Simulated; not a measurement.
# Monolayer SnO2: surface electronic structure

Aim: the bands that angle-resolved photoemission would see on monolayer SnO2, and the vacuum level.

Main program and level: unnamed code; DFT, PBEsol, plane-wave PAW, default files, scalar-relativistic, in the first sound run; inputs show where later runs differ.

### 1. The structure

The structure is trigonal, space group R3m (No. 160). Conventional cell: a = 6.503 Å, b = 6.503 Å, c = 13.361 Å, α = 90.00°, β = 90.00°, γ = 120.00°. Sn has 6 O at 2.12 to 2.13 Å nearest. Nearest to Sn lie 6 O at 2.12 to 2.13 Å. Nearest to O lie 3 Sn at 2.12 to 2.13 Å. Nearest to O lie 3 Sn at 2.12 Å. Nearest to O lie 3 Sn at 2.13 Å. Nearest to O lie 3 Sn at 2.12 to 2.13 Å. Farther neighbours and most contacts between anions are not listed.

### 2. The crystal that the slab is cut from

The crystal itself, as given and without relaxation, is the reference for what the surface changes.

Input file input.yaml:

```yaml
crystal:
  lattice:
    - [3.2514691359, 1.8772365809, 4.4537473212]
    - [-3.2514691359, 1.8772365809, 4.4537473212]
    - [0.0, -3.7544731617, 4.4537473212]
  atoms:
    - { symbol: Sn, position: [0.866079, 0.365956, 0.365956] }
    - { symbol: Sn, position: [0.365956, 0.866079, 0.365956] }
    - { symbol: Sn, position: [0.365956, 0.365956, 0.866079] }
    - { symbol: Sn, position: [0.861181, 0.861181, 0.861181] }
    - { symbol: O, position: [0.609074, 0.104115, 0.104115] }
    - { symbol: O, position: [0.104115, 0.609074, 0.104115] }
    - { symbol: O, position: [0.104115, 0.104115, 0.609074] }
    - { symbol: O, position: [0.124863, 0.124863, 0.124863] }
    - { symbol: O, position: [0.608051, 0.608051, 0.608051] }
    - { symbol: O, position: [0.621031, 0.621031, 0.125994] }
    - { symbol: O, position: [0.621031, 0.125994, 0.621031] }
    - { symbol: O, position: [0.125994, 0.621031, 0.621031] }
kpoints:
  mp_grid: { grid: [6, 6, 6] }
scf:
  occupations: { method: fermi_dirac, width: 0.02 }
  n_extra_bands: 4
hamiltonian:
  xc: pbesol
  pseudopotentials: { kind: paw }
output:
  forces: true
  stress: true
```

Command:

```console
> dft run input.yaml --threads 2 --pin off --max-ram 6144MiB --backend cpu --events-out ev --progress --plain --runs-dir out
```

Numbers of over 12 decimals in the logs are rounded to 6 here.

The program printed:

```text
scf.n_extra_bands = 4 over 52 filled bands (N_el = 104.0): the run solves 56 bands
Engine: dft, aarch64-unknown-linux-gnu
Pseudopotentials: kind: paw
Pseudopotential: Sn, paw, valence charge 14, recommended cutoff 420 eV (normal), Sn.paw
Pseudopotential: O, paw, valence charge 6, recommended cutoff 420 eV (normal), O.paw
Functional definition: PBEsol
  exchange = pbesol_x
  correlation = pbesol_c
Crystal: 12 atoms, lattice volume = 163.108 Å³
Basis set: ecut = 420 eV, 3189 PW (Γ), exchange–correlation on 80×80×80 points (8 copies of the dense FFT grid, shifted against one another)
Bands: 56, of which v1, the nominal top of the filled ones, is band 52 counted from 1 (51 counted from 0)
Symmetry: 6 space group operations
Space group: R3m (ITA 160), of the structure as read, at distance tolerance 5.5e-5 Å
k-points: 32 of 216 (time reversal used)
Non-local potential: Sn, projectors of the file, l = 0: 2, l = 1: 2, l = 2: 2, l = 3: 2
Non-local potential: O, projectors of the file, l = 0: 2, l = 1: 2, l = 2: 1
PAW form: soft (Blöchl's): semilocal exchange-correlation on the pseudo side does not see the compensation charge
PAW frozen core: Sn, regenerated for the run's functional, and the local potential with it (the file was generated under x = pbe(κ = 0.804, μ = 0.219515), c = pbe(β = 0.066725))
PAW frozen core: O, regenerated for the run's functional, and the local potential with it (the file was generated under x = pbe(κ = 0.804, μ = 0.219515), c = pbe(β = 0.066725))
PAW one-centre angular grid: Sn, 590 points (default); XC on 64 Gauss nodes
PAW one-centre angular grid: O, 110 points (default); XC on 64 Gauss nodes
Initial density: superposition of atomic densities (neutral atoms: chi_scale 0, normalization atom), corrected by the library's trained network
Initial wavefunctions: pseudopotential atomic-orbital guess
Functional: x = pbesol(κ = 0.804, μ = 0.123457), c = pbesol(β = 0.046)
SCF iter   1: F=—  HF=-28284.108556 eV  |F-HF|=—  |Δ(HF+E_count)|=         —  Δρ=1.57e-2  dr2=3.45e-1  ethr=1.77e-3  ⟨swp⟩=6.1  Hψ=7383  notcnv=0
preconditioner: auto → Resta (q_TF=auto, 2.531 Å⁻¹)  ε∞=4.4  [insulator: Δε(μ)=1.389 eV  Ē_g=16.013 eV  σ=0.020 eV  W_gap=1.00  n_scr=50 (ndim 8)  ℏωp=29.7 eV  f_vac=0.088  D(μ)=0.00/eV (n_scr^D=0)  ε∞_Penn≈4.4]
SCF iter   2: F=—  HF=-28284.019267 eV  |F-HF|=—  |Δ(HF+E_count)|=   8.93e-2  Δρ=2.87e-3  dr2=5.68e-3  ethr=3.32e-4  ⟨swp⟩=2.2  Hψ=3045  notcnv=0
SCF iter   3: F=—  HF=-28284.018412 eV  |F-HF|=—  |Δ(HF+E_count)|=   8.54e-4  Δρ=1.28e-3  dr2=1.59e-3  ethr=5.46e-6  ⟨swp⟩=2.0  Hψ=3556  notcnv=0
SCF iter   4: F=—  HF=-28284.018477 eV  |F-HF|=—  |Δ(HF+E_count)|=   6.42e-5  Δρ=3.44e-4  dr2=1.76e-4  ethr=1.53e-6  ⟨swp⟩=2.0  Hψ=3453  notcnv=0
SCF iter   5: F=—  HF=-28284.018510 eV  |F-HF|=—  |Δ(HF+E_count)|=   3.33e-5  Δρ=6.17e-5  dr2=5.91e-6  ethr=1.70e-7  ⟨swp⟩=3.0  Hψ=3783  notcnv=0
SCF iter   6: F=—  HF=-28284.018536 eV  |F-HF|=—  |Δ(HF+E_count)|=   2.57e-5  Δρ=6.25e-5  dr2=5.49e-6  ethr=5.68e-9  ⟨swp⟩=2.0  Hψ=2815  notcnv=0
SCF iter   7: F=—  HF=-28284.018535 eV  |F-HF|=—  |Δ(HF+E_count)|=   8.56e-7  Δρ=8.01e-6  dr2=1.02e-7  ethr=5.28e-9  ⟨swp⟩=2.0  Hψ=2594  notcnv=0
SCF iter   8: F=-28284.018535 eV  HF=-28284.018535 eV  |F-HF|=6.41e-8  |Δ(HF+E_count)|=   1.23e-7  Δρ=7.76e-6  dr2=8.68e-8  ethr=9.62e-11  ⟨swp⟩=5.0  Hψ=6782  notcnv=0
SCF 1 converged in 8 iterations: F = -28284.018535 eV  dr2 = 8.68e-8
  greatest PAW one-centre occupation: 0.996 electrons in one spin orbital (limit 2), on the Sn atom at site 1 (counted from 0), in its partial waves of l = 2
SCF converged after 8 iterations
Free energy (F): -28284.018535 eV
Harris-Foulkes:  -28284.018535 eV  (|F-HF|=6.41e-8)
Internal energy: -28284.018535 eV  (E = F + TS)
E sigma→0 (E₀):  -28284.018535 eV
Fermi energy:    7.867688 eV
--- Per-component energies (eV) ---
  E_band       = -440.841626
  E_kinetic    = 2144.979146
  E_local      = -6966.786784  (includes V_loc(G=0)·N_el)
  E_nonlocal   = 274.472535
  E_hartree    = 3495.485880
  E_xc         = -2086.501291
  E_vxc        = -1121.535835  (∫ρ·V_xc dr)
  E_paw        = -17516.424310  (= ΣΔE_a)
  E_vpaw       = -1762.964381  (= ΣTr[D̂ρ^β])
  E_aug_tail   = 0.019143  (compensation charges beyond the density's cutoff)
  E_ewald      = -7630.684517
  E_core_change = 1.421662  (= ΣΔE_core)
  E_smearing   = -0.000000  (= −TS)
  E_closure    = 0.000000  (closes the sum)
  Σ components = -28284.018535   (vs F -28284.018535, Δ=0.00e0)
--- Forces (eV/Å), atoms counted from 1 ---
  atom   1  Sn    -0.01437448    -0.00829911    -0.03269480
  atom   2  Sn     0.01437448    -0.00829911    -0.03269480
  atom   3  Sn     0.00000000     0.01659822    -0.03269480
  atom   4  Sn     0.00000000     0.00000000     0.08939913
  atom   5  O     -0.03329912    -0.01922526    -0.35173964
  atom   6  O      0.03329912    -0.01922526    -0.35173964
  atom   7  O      0.00000000     0.03845052    -0.35173964
  atom   8  O      0.00000000     0.00000000     0.33246161
  atom   9  O     -0.00000000    -0.00000000    -0.39799896
  atom  10  O     -0.00000000     0.03801429     0.37647498
  atom  11  O      0.03292134    -0.01900715     0.37647498
  atom  12  O     -0.03292134    -0.01900715     0.37647498
  max |Σ_I F_I| component: 1.66e-5 eV/Å
--- Stress (GPa, compression-positive) ---
       -6.692592       0.000000      -0.000000
        0.000000      -6.692592       0.000000
        0.000000       0.000000      -3.354928
  P = ⅓ Tr σ = -5.5800 GPa (-55.800 kbar)
```

It took 16 s on 2 threads of Arm Neoverse V1, shared host; peak memory 0.51 GiB.

This step gave:

```yaml
free_energy: -28284.0185 eV
fermi_energy: 7.868 eV
gap_by_band_count: 1.522 eV
symmetry_operations: 6
pressure: -5.580 GPa
```

At this lattice the functional leaves a pressure of -5.6 GPa, which narrows the bands against the functional's own equilibrium.

The run ends at a pressure of -5.58 GPa, with forces up to 0.40 eV/Å.

### 3. Relaxation

System of this step: SnO2. The cell holds 12 atoms: 8 O and 4 Sn. Cell: a = 6.503 Å, b = 6.503 Å, c = 17.031 Å, α = 90.0°, β = 90.0°, γ = 120.0°. It derives from SnO2. How the cell was made: sheets cut from a layered crystal; 1 sheet. Regions: L1, 4 atoms (4 O); L2, 4 atoms (4 Sn); L3, 4 atoms (4 O). Vacuum lies along c.

The cut or typed positions aren't at rest, and spectra shift with geometry, so the relaxation comes first. A dispersion term is on.

Input file input.yaml:

```yaml
crystal:
  lattice:
    - [6.502938272, 0.0, 0.0]
    - [-3.251469136, 5.631709743, 0.0]
    - [0.0, 0.0, 17.031340792]
  atoms:
    - { symbol: O, position: [0.333333333, 0.666666667, 0.559635375] }
    - { symbol: O, position: [0.336639333, 0.168319667, 0.557844341] }
    - { symbol: O, position: [0.831680333, 0.168319667, 0.557844341] }
    - { symbol: O, position: [0.831680333, 0.663360667, 0.557844341] }
    - { symbol: Sn, position: [0.666748667, 0.833374333, 0.500493325] }
    - { symbol: Sn, position: [0.166625667, 0.833374333, 0.500493325] }
    - { symbol: Sn, position: [0.166625667, 0.333251333, 0.500493325] }
    - { symbol: Sn, position: [0.666666667, 0.333333333, 0.49671513] }
    - { symbol: O, position: [0.0, 0.0, 0.442073024] }
    - { symbol: O, position: [0.498345667, 0.996691333, 0.440364625] }
    - { symbol: O, position: [0.498345667, 0.501654333, 0.440364625] }
    - { symbol: O, position: [0.003308667, 0.501654333, 0.440364625] }
kpoints:
  mp_grid: { grid: [3, 3, 1] }
scf:
  occupations: { method: fermi_dirac, width: 0.02 }
  n_extra_bands: 11
hamiltonian:
  xc: pbesol
  pseudopotentials: { kind: paw }
  dispersion: d3bj
output:
  forces: true
  write_potential: true
  volumetric_format: []
relax:
  f_tol: 0.03
  max_steps: 45
```

The program printed:

```text
[...]
Crystal: 12 atoms, lattice volume = 623.733 Å³
Basis set: ecut = 420 eV, 12153 PW (Γ), exchange–correlation on 90×90×240 points (8 copies of the dense FFT grid, shifted against one another)
Bands: 63, of which v1, the nominal top of the filled ones, is band 52 counted from 1 (51 counted from 0)
Symmetry: 6 space group operations
[...]
k-points: 3 of 9 (time reversal used)
[...]
SCF iter   1: F=—  HF=-28284.901429 eV  |F-HF|=—  |Δ(HF+E_count)|=         —  Δρ=7.90e-3  dr2=3.35e-1  ethr=1.77e-3  ⟨swp⟩=8.7  Hψ=921  notcnv=0  defer=2
[...]
SCF iter   6: F=-28284.809329 eV  HF=-28284.809340 eV  |F-HF|=1.08e-5  |Δ(HF+E_count)|=   1.45e-5  Δρ=4.56e-5  dr2=1.26e-5  ethr=2.16e-8  ⟨swp⟩=12.7  Hψ=2006  notcnv=0
SCF 1 converged in 6 iterations: F = -28284.809329 eV  dr2 = 1.26e-5
[...]
relax step   1: F+E_penalty+E_count = -28284.80932882 eV  Δ(F+E_penalty+E_count) = +0.000e0 eV  max|allowed force component| = 3.653e-1 eV/Å  Δτ_max = 0.0000 Å  (6 SCF iters, dr2 threshold 2.25e-5 eV, accepted)
[...]
iter 1 solved again at ethr=4.14e-5 eV; its pass at ethr=3.10e-3 eV (dr2=4.30e-2 eV) is discarded
[...]
SCF iter   6: F=-28284.845221 eV  HF=-28284.845224 eV  |F-HF|=3.30e-6  |Δ(HF+E_count)|=   1.19e-6  Δρ=2.82e-5  dr2=4.51e-6  ethr=8.02e-9  ⟨swp⟩=14.0  Hψ=2091  notcnv=0
SCF 2 converged in 6 iterations: F = -28284.845221 eV  dr2 = 4.51e-6
[...]
relax step   2: F+E_penalty+E_count = -28284.84522080 eV  Δ(F+E_penalty+E_count) = -3.589e-2 eV  max|allowed force component| = 8.605e-2 eV/Å  Δτ_max = 0.0429 Å  (6 SCF iters, dr2 threshold 8.34e-6 eV, accepted)
SCF iter   1: F=—  HF=-28284.847042 eV  |F-HF|=—  |Δ(HF+E_count)|=         —  Δρ=5.58e-4  dr2=1.25e-3  ethr=1.62e-5  ⟨swp⟩=3.0  Hψ=366  notcnv=0  defer=18
[...]
SCF iter   7: F=-28284.846353 eV  HF=-28284.846353 eV  |F-HF|=1.18e-8  |Δ(HF+E_count)|=   3.42e-9  Δρ=2.28e-6  dr2=1.66e-8  ethr=9.62e-11  ⟨swp⟩=11.3  Hψ=1538  notcnv=0
SCF 3 converged in 7 iterations: F = -28284.846353 eV  dr2 = 1.66e-8
relax step   3: F+E_penalty+E_count = -28284.84635326 eV  Δ(F+E_penalty+E_count) = -1.132e-3 eV  max|allowed force component| = 6.120e-2 eV/Å  Δτ_max = 0.0107 Å  (7 SCF iters, accepted)
SCF iter   1: F=—  HF=-28284.847041 eV  |F-HF|=—  |Δ(HF+E_count)|=         —  Δρ=3.13e-4  dr2=3.34e-4  ethr=3.61e-6  ⟨swp⟩=3.3  Hψ=463  notcnv=0  defer=18
[...]
SCF iter   5: F=-28284.846728 eV  HF=-28284.846728 eV  |F-HF|=3.48e-8  |Δ(HF+E_count)|=   2.66e-7  Δρ=4.33e-6  dr2=7.08e-8  ethr=9.62e-11  ⟨swp⟩=10.3  Hψ=1783  notcnv=0
SCF 4 converged in 5 iterations: F = -28284.846728 eV  dr2 = 7.08e-8
relax step   4: F+E_penalty+E_count = -28284.84672835 eV  Δ(F+E_penalty+E_count) = -3.751e-4 eV  max|allowed force component| = 1.147e-3 eV/Å  Δτ_max = 0.0079 Å  (5 SCF iters, accepted)
NSCF: frozen V_eff on 3 k-points
the band table was solved once a step of the walk had ended and its energy, with any forces and stress, was formed, with the checks that follow a solve (1242 applications of the Hamiltonian). They found nothing against the state; the energy, forces and stress were not computed again (output.eigenvalues in the input reference)
WARN: The output density's exchange-correlation potential varies sharply where the density is thin. Do not read a vacuum level from v_tot or v_xc, or from such a field of the output density. On a cell that repeats whose density bears no net charge and no dipole along the vacuum's axis use v_es (v_loc + v_h of the components); under efield.dipole_correction with no amplitude use v_es + v_field, which holds any externa [...]
SCF converged after 5 iterations
Free energy (F): -28284.846728 eV
[...]
Internal energy: -28284.846728 eV  (E = F + TS)
E sigma→0 (E₀):  -28284.846728 eV
Fermi energy:    -3.027628 eV
[...]
--- Forces (eV/Å), atoms counted from 1 ---
  atom   1  O      0.00000000    -0.00000000     0.00019412
  atom   2  O      0.00010502     0.00006063     0.00011927
  atom   3  O     -0.00010502     0.00006063     0.00011927
  atom   4  O      0.00000000    -0.00012126     0.00011927
  atom   5  Sn     0.00004100     0.00002367    -0.00059812
  atom   6  Sn    -0.00004100     0.00002367    -0.00059812
  atom   7  Sn    -0.00000000    -0.00004734    -0.00059812
  atom   8  Sn     0.00000000     0.00000000     0.00114988
  atom   9  O      0.00000000     0.00000000     0.00022160
  atom  10  O      0.00000000    -0.00004435    -0.00003340
  atom  11  O     -0.00003841     0.00002218    -0.00003340
  atom  12  O      0.00003841     0.00002218    -0.00003340
  max |Σ_I F_I| component: 2.89e-5 eV/Å
--- Band table (eV) ---
  k-point 0: bands = [... 48 lower, -4.6733, -4.4175, -4.4175, -4.4174, -1.8073, 1.0369, 1.0370, 1.0370, ... 7 higher]
  k-point 1: bands = [... 48 lower, -4.5032, -4.4007, -4.2982, -4.2982, -0.6574, 0.7696, 1.4085, 1.4085, ... 7 higher]
  k-point 2: bands = [... 48 lower, -4.3917, -4.3600, -4.3598, -4.3597, 0.5943, 0.5943, 0.5943, 1.8863, ... 7 higher]
--- Relaxed structure (4 steps of the walk, 4 accepted, 0 SCFs on fresh bases) ---
  F+E_penalty+E_count = -28284.84672835 eV   max|allowed force component| = 1.147e-3 eV/Å
  atoms:
    - { symbol: O, position: [0.333333, 0.666667, 0.556940] }
    - { symbol: O, position: [0.333344, 0.166672, 0.556935] }
    - { symbol: O, position: [0.833328, 0.166672, 0.556935] }
    - { symbol: O, position: [0.833328, 0.666656, 0.556935] }
    - { symbol: Sn, position: [0.666668, 0.833334, 0.499550] }
    - { symbol: Sn, position: [0.166666, 0.833334, 0.499550] }
    - { symbol: Sn, position: [0.166666, 0.333332, 0.499550] }
    - { symbol: Sn, position: [0.666667, 0.333333, 0.499527] }
    - { symbol: O, position: [9.630668213805895e-18, -9.226390080920833e-18, 0.442155] }
    - { symbol: O, position: [0.499994, 0.999988, 0.442151] }
    - { symbol: O, position: [0.499994, 0.500006, 0.442151] }
    - { symbol: O, position: [1.2079651206753361e-5, 0.500006, 0.442151] }
```

Wall time 22 s (2 threads); peak memory 0.78 GiB; 43 s of CPU time.

The steps of the relaxation:

```tsv
step	energy less that of the first step (eV)	largest force component (eV/Å)
1	0.0000	0.3653
2	-0.0359	0.0860
3	-0.0370	0.0612
4	-0.0374	0.0011
```

Forces are held to the 6 operations that the run works with; a distortion that breaks them can't arise in this run.

The atoms that moved most (Å):

```tsv
atom	dx	dy	dz	length
Sn8	0.000	0.000	0.048	0.048
O1	0.000	0.000	-0.046	0.046
O12	-0.016	-0.009	0.030	0.036
O10	0.000	0.019	0.030	0.036
O11	0.016	-0.009	0.030	0.036
O3	0.016	-0.009	-0.015	0.024
O4	0.000	0.019	-0.015	0.024
O2	-0.016	-0.009	-0.015	0.024
```

The relaxed structure:

```cif
data_structure
_symmetry_space_group_name_H-M 'P 1'
_symmetry_Int_Tables_number 1
_cell_length_a 6.5029
_cell_length_b 6.5029
_cell_length_c 17.0313
_cell_angle_alpha 90.000
_cell_angle_beta 90.000
_cell_angle_gamma 120.000
_cell_volume 623.73
loop_
_atom_site_label
_atom_site_type_symbol
_atom_site_fract_x
_atom_site_fract_y
_atom_site_fract_z
_atom_site_occupancy
O1 O 0.33333 0.66667 0.55694 1
O2 O 0.33334 0.16667 0.55693 1
O3 O 0.83333 0.16667 0.55693 1
O4 O 0.83333 0.66666 0.55693 1
Sn5 Sn 0.66667 0.83333 0.49955 1
Sn6 Sn 0.16667 0.83333 0.49955 1
Sn7 Sn 0.16667 0.33333 0.49955 1
Sn8 Sn 0.66667 0.33333 0.49953 1
O9 O 0.00000 0.00000 0.44215 1
O10 O 0.49999 0.99999 0.44215 1
O11 O 0.49999 0.50001 0.44215 1
O12 O 0.00001 0.50001 0.44215 1
```

A gap read on the k-mesh alone can miss the band edges.

Numbers from this step:

```yaml
free_energy: -28284.8467 eV
fermi_energy: -3.028 eV
gap_on_the_k_mesh: 2.491 eV
ionisation_potential_upper_face: 8.242 eV
upper_vacuum_level_less_the_lowest_empty_level_kohn_sham_affinity: 5.752 eV
ionisation_potential_lower_face: 8.242 eV
```

The relaxation ends 3.1 meV an atom lower, with a largest force component of 0.0011 eV/Å.

(Part 1 of 3 ends here.)

[Logs are printed without paths, hosts, clocks, repeated set-up lines and the standing remarks that a program may print on its own settings, such as how far it seeks lower states.]

[Hosts, paths, dates, database ids (printed as entryN), source tags and the programs' standing remarks are cut or masked in the printed files.]

[Maps of the electrostatic potential energy from the program leave out the sawtooth potential of an applied field or a dipole correction, so their vacuum need not be flat; work functions include it.]
